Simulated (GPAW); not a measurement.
**Cost against accuracy in the optics of C**

Aim: to see which settings the spectrum of C depends on, and what each costs. The cell comes from an older database entry, whose edges can differ from later determinations, mostly by under a per cent.

Main program and level: GPAW 26.7.0; DFT, PBE, plane-wave PAW (GPAW data sets), scalar-relativistic, RPA, optical limit.

This is a report of a sequence of runs, with most program output left out.

The database entry behind the starting cell differs from later determinations by our own check (an axis about 1.2 % long against later determinations), so it need not match the best structure at ambient conditions.

### 1. Starting point

The structure is hexagonal, space group P6_3mc (No. 186). The conventional cell has a = 2.470 Å, b = 2.470 Å, c = 6.790 Å, α = 90.00°, β = 90.00°, γ = 120.00°. Nearest to C lie 3 C at 1.43 Å. Nearest to C lie 3 C at 1.43 Å.

### 2. Ground state

The self-consistent density comes first; it also tells whether there is a gap, which decides the occupations and the need for a Drude term.

This step: DFT, PBE, plane-wave PAW (GPAW data sets), scalar-relativistic, ground state (GPAW 26.7.0).

Contents of gs.py:

```python
from ase import Atoms
from ase.dft.bandgap import bandgap
from gpaw import GPAW, PW, FermiDirac

atoms = Atoms(['C', 'C', 'C', 'C'],
              cell=[[2.469999999972, 0.000000000000, 0.000000000000],
                    [-1.234999999986, 2.139082747324, 0.000000000000],
                    [0.000000000000, 0.000000000000, 6.790000000000]],
              scaled_positions=[[0.666666666667, 0.333333333333, 0.505000000000],
                                [0.333333333333, 0.666666666667, 0.005000000000],
                                [0.000000000000, 0.000000000000, 0.500000000000],
                                [0.000000000000, 0.000000000000, 0.000000000000]],
              pbc=[True, True, True])
atoms.calc = GPAW(mode=PW(450), xc='PBE', kpts={'size': (12, 12, 4), 'gamma': True},
                  occupations=FermiDirac(0.05), maxiter=150, txt='gs.txt')
print('energy (eV)', atoms.get_potential_energy())
print('Fermi level (eV)', atoms.calc.get_fermi_level())
print('valence electrons', atoms.calc.get_number_of_electrons())
print('gap (eV)', bandgap(atoms.calc, output=None)[0])
print('direct gap (eV)', bandgap(atoms.calc, direct=True, output=None)[0])
atoms.calc.write('gs.gpw')
```

Run with:

```
OMP_NUM_THREADS=1 python gs.py
```

Wall time 16 s (1 thread of Arm Neoverse V1, shared host); peak memory 0.14 GiB.

This step gave:

| Quantity | Value |
| --- | --- |
| energy | -36.71 eV |
| Fermi energy | 6.011 eV |
| electrons | 16 |

There are states at the Fermi level within the smearing, so the occupations stay smeared and the carriers get a Drude term.

### 3. Bands for the response

The response needs many more empty bands than the density does.

This step: DFT, PBE, plane-wave PAW (GPAW data sets), scalar-relativistic, bands at fixed density (GPAW 26.7.0).

Contents of nscf.py:

```python
from ase.dft.bandgap import bandgap
from gpaw import GPAW, FermiDirac

calc = GPAW('gs.gpw').fixed_density(kpts={'size': (18, 18, 6), 'gamma': True}, nbands=34, convergence={'bands': 28},
                                    occupations=FermiDirac(0.05), txt='nscf.txt')
print('gap (eV)', bandgap(calc, output=None)[0])
print('direct gap (eV)', bandgap(calc, direct=True, output=None)[0])
print('top band over the Fermi level (eV)', min(calc.get_eigenvalues(kpt=k)[27] for k in range(len(calc.get_ibz_k_points()))) - calc.get_fermi_level())
calc.write('full.gpw', mode='all')
```

Run with:

```
OMP_NUM_THREADS=1 python nscf.py
```

It took 98 s on 1 thread; peak memory 0.26 GiB.

### 4. Dielectric function, RPA

Transitions between filled and empty bands, summed over the zone, give the optical response, so mesh, band count and broadening shape it.

The induced potential is part of this response.

This step: DFT, PBE, plane-wave PAW (GPAW data sets), scalar-relativistic, RPA, optical limit (GPAW 26.7.0).

Contents of df.py:

```python
from gpaw.response.df import DielectricFunction

df = DielectricFunction('full.gpw', frequencies={'type': 'nonlinear', 'domega0': 0.03, 'omega2': 8},
                        ecut=50,
                        eta=0.1,
                        nbands=28,
                        rate=0.1,
                        txt='df.txt')
for direction in ['x', 'z']:
    df.get_dielectric_function(xc='RPA', direction=direction, filename=f'df_{direction}.csv')
```

Run with:

```
OMP_NUM_THREADS=1 python df.py
```

The job ended after 19 s (1 thread; peak memory 0.2 GiB).

The Im ε has structure finer than the step of the table below, so its rows give means over 0.5 eV, whole bins alone (the curve runs from 0.305 to 19.9 eV). Peaks (eV: height): E ∥ x 1.25: 21.1, 2.36: 11.4, 3.72: 14.2, 4.20: 15.1, 13.69: 9.86, 15.73: 6.08; E ∥ z 1.73: 0.984, 11.33: 6.21, 11.63: 5.08, 12.59: 4.81, 14.31: 2.13, 16.13: 4.39.

Sum at mesh points, not converged in k. The Im ε by photon energy; means over each step:

| photon energy (eV) | E ∥ x | E ∥ z |
| --- | --- | --- |
| 1.0 | 11.1 | 0.182 |
| 1.5 | 12.5 | 0.503 |
| 2.0 | 6.91 | 0.469 |
| 2.5 | 9.46 | 0.427 |
| 3.0 | 8.23 | 0.458 |
| 3.5 | 10.5 | 0.763 |
| 4.0 | 12.6 | 0.702 |
| 4.5 | 7.74 | 0.417 |
| 5.0 | 4.03 | 0.255 |
| 5.5 | 2.11 | 0.161 |
| 6.0 | 1.76 | 0.115 |
| 6.5 | 0.960 | 0.0881 |
| 7.0 | 0.812 | 0.0778 |
| 7.5 | 0.485 | 0.0683 |
| 8.0 | 0.429 | 0.0634 |
| 8.5 | 0.332 | 0.0714 |
| 9.0 | 0.241 | 0.0960 |
| 9.5 | 0.235 | 0.118 |
| 10.0 | 0.250 | 0.230 |
| 10.5 | 0.325 | 0.922 |
| 11.0 | 0.679 | 3.24 |
| 11.5 | 2.30 | 5.10 |
| 12.0 | 3.63 | 3.68 |
| 12.5 | 4.63 | 3.92 |
| 13.0 | 5.43 | 2.73 |
| 13.5 | 8.62 | 1.38 |
| 14.0 | 8.91 | 1.50 |
| 14.5 | 4.91 | 1.77 |
| 15.0 | 3.71 | 1.03 |
| 15.5 | 4.84 | 1.99 |
| 16.0 | 4.31 | 3.87 |
| 16.5 | 1.94 | 2.81 |
| 17.0 | 1.97 | 1.16 |
| 17.5 | 2.39 | 0.673 |
| 18.0 | 2.96 | 0.608 |
| 18.5 | 1.32 | 0.327 |
| 19.0 | 1.12 | 0.342 |
| 19.5 | 0.937 | 0.376 |

### 5. Tetrahedron sum

Tetrahedron integration interpolates energies linearly between mesh points.

Edit df.py of step 4 so:

```diff
@@ -6,5 +6,6 @@
                         nbands=28,
+                        integrationmode='tetrahedron integration',
                         rate=0.1,
                         txt='df.txt')
-for direction in ['x', 'z']:
+for direction in ['x']:
     df.get_dielectric_function(xc='RPA', direction=direction, filename=f'df_{direction}.csv')
```

Run with:

```
OMP_NUM_THREADS=1 python df.py
```

Run time: 31 s. Hardware: 1 thread; peak memory 0.2 GiB.

The tetrahedron sum gives smoother curves; where it departs from the point sum, at least one of the two isn't converged on this mesh.

The Im ε has structure finer than the step of the table below, so its rows give means over 0.5 eV, whole bins alone (the curve runs from 0.305 to 19.9 eV). Peaks (eV: height): base run 1.25: 21.1, 2.36: 11.4, 3.72: 14.2, 4.20: 15.1, 13.69: 9.86, 15.73: 6.08; tetrahedron sum 4.11: 11.6, 13.86: 9.32.

The runs together. Im ε against photon energy; means over each step:

| photon energy (eV) | base run | tetrahedron sum |
| --- | --- | --- |
| 1.0 | 11.1 | 0.316 |
| 1.5 | 12.5 | 2.02 |
| 2.0 | 6.91 | 4.76 |
| 2.5 | 9.46 | 6.55 |
| 3.0 | 8.23 | 7.08 |
| 3.5 | 10.5 | 8.51 |
| 4.0 | 12.6 | 11.1 |
| 4.5 | 7.74 | 9.09 |
| 5.0 | 4.03 | 5.67 |
| 5.5 | 2.11 | 3.84 |
| 6.0 | 1.76 | 2.76 |
| 6.5 | 0.960 | 2.05 |
| 7.0 | 0.812 | 1.55 |
| 7.5 | 0.485 | 1.18 |
| 8.0 | 0.429 | 0.924 |
| 8.5 | 0.332 | 0.736 |
| 9.0 | 0.241 | 0.597 |
| 9.5 | 0.235 | 0.508 |
| 10.0 | 0.250 | 0.479 |
| 10.5 | 0.325 | 0.544 |
| 11.0 | 0.679 | 0.799 |
| 11.5 | 2.30 | 2.15 |
| 12.0 | 3.63 | 3.42 |
| 12.5 | 4.63 | 4.16 |
| 13.0 | 5.43 | 5.02 |
| 13.5 | 8.62 | 7.47 |
| 14.0 | 8.91 | 8.56 |
| 14.5 | 4.91 | 6.04 |
| 15.0 | 3.71 | 4.91 |
| 15.5 | 4.84 | 4.17 |
| 16.0 | 4.31 | 3.75 |
| 16.5 | 1.94 | 3.22 |
| 17.0 | 1.97 | 2.81 |
| 17.5 | 2.39 | 2.37 |
| 18.0 | 2.96 | 2.08 |
| 18.5 | 1.32 | 1.79 |
| 19.0 | 1.12 | 1.51 |
| 19.5 | 0.937 | 1.32 |

### 6. A changed input

In this try the input is made faulty on purpose, to show what that does.

Edit df.py of step 5 so:

```diff
@@ -6,6 +6,5 @@
                         nbands=28,
-                        integrationmode='tetrahedron integration',
                         rate=0.1,
                         txt='df.txt')
-for direction in ['x']:
+for direction in ['w']:
     df.get_dielectric_function(xc='RPA', direction=direction, filename=f'df_{direction}.csv')
```

Run with:

```
OMP_NUM_THREADS=1 python df.py
```

Wall time 18 s (1 thread); peak memory 0.2 GiB.

The run ended with an error.

The fault put into the input: a direction that is no axis.

The cure is to go back to the base run's input.

### 7. Fewer bands

Transitions reach only as high as the empty bands summed, and the bands left out also lower the static response.

Edit df.py of step 6 so:

```diff
@@ -5,6 +5,6 @@
                         eta=0.1,
-                        nbands=28,
+                        nbands=14,
                         rate=0.1,
                         txt='df.txt')
-for direction in ['w']:
+for direction in ['x']:
     df.get_dielectric_function(xc='RPA', direction=direction, filename=f'df_{direction}.csv')
```

Run with:

```
OMP_NUM_THREADS=1 python df.py
```

Run time: 11 s. Hardware: 1 thread; peak memory 0.19 GiB.

This step gave:

```
centre of weight of the strongest loss peak in the window : 7.206 eV
```

The runs together. The Im ε by photon energy; read off at these points:

```csv
photon energy (eV),base run,fewer bands
0.50,45.5,45.5
1.00,7.37,7.37
1.25,21.0,21.0
1.50,12.3,12.3
2.00,5.54,5.54
2.36,11.4,11.4
2.50,9.11,9.11
3.00,8.69,8.69
3.50,11.0,11.0
3.72,14.1,14.1
4.00,10.4,10.4
4.20,15.1,15.1
4.50,6.49,6.50
5.00,4.57,4.58
5.50,2.07,2.07
6.00,1.84,1.84
6.50,0.949,0.950
7.00,0.859,0.860
7.50,0.437,0.436
8.00,0.418,0.417
8.50,0.345,0.343
9.00,0.244,0.241
9.50,0.254,0.250
10.00,0.262,0.256
10.50,0.312,0.304
11.00,0.562,0.547
11.50,2.31,2.26
12.00,4.14,-
12.50,5.16,-
13.00,5.20,-
13.50,8.78,-
13.69,9.83,-
14.00,9.16,-
14.50,4.30,-
15.00,3.48,-
15.50,4.52,-
16.00,4.36,-
16.50,1.79,-
17.00,1.84,-
17.50,2.40,-
18.00,3.13,-
18.50,1.04,-
19.00,1.16,-
19.50,0.904,-
```

### 8. Summary of results

In words: The carriers' damping of 0.1 eV is typed, not computed; it shapes the response at the lowest energies. GPAW's carrier term has the form −ωp²/(ω + i·rate)², which damps like twice the rate and fails at low energy, so the curves leave the lowest energies out. In the base run the sum runs over mesh points 0.16 Å⁻¹ apart with no interpolation, so peaks are partly noise of the mesh, and the Drude plasma energy, a sum over the Fermi surface, isn't converged.

[Machine, clock and banner lines and Python warnings are left out of the logs.]

[Logs are printed without paths, hosts, clocks, repeated set-up lines and the standing remarks that a program may print on its own settings, such as how far it seeks lower states.]

[Hosts, paths, dates, database ids (printed as entryN), source tags and the programs' standing remarks are cut or masked in the printed files.]
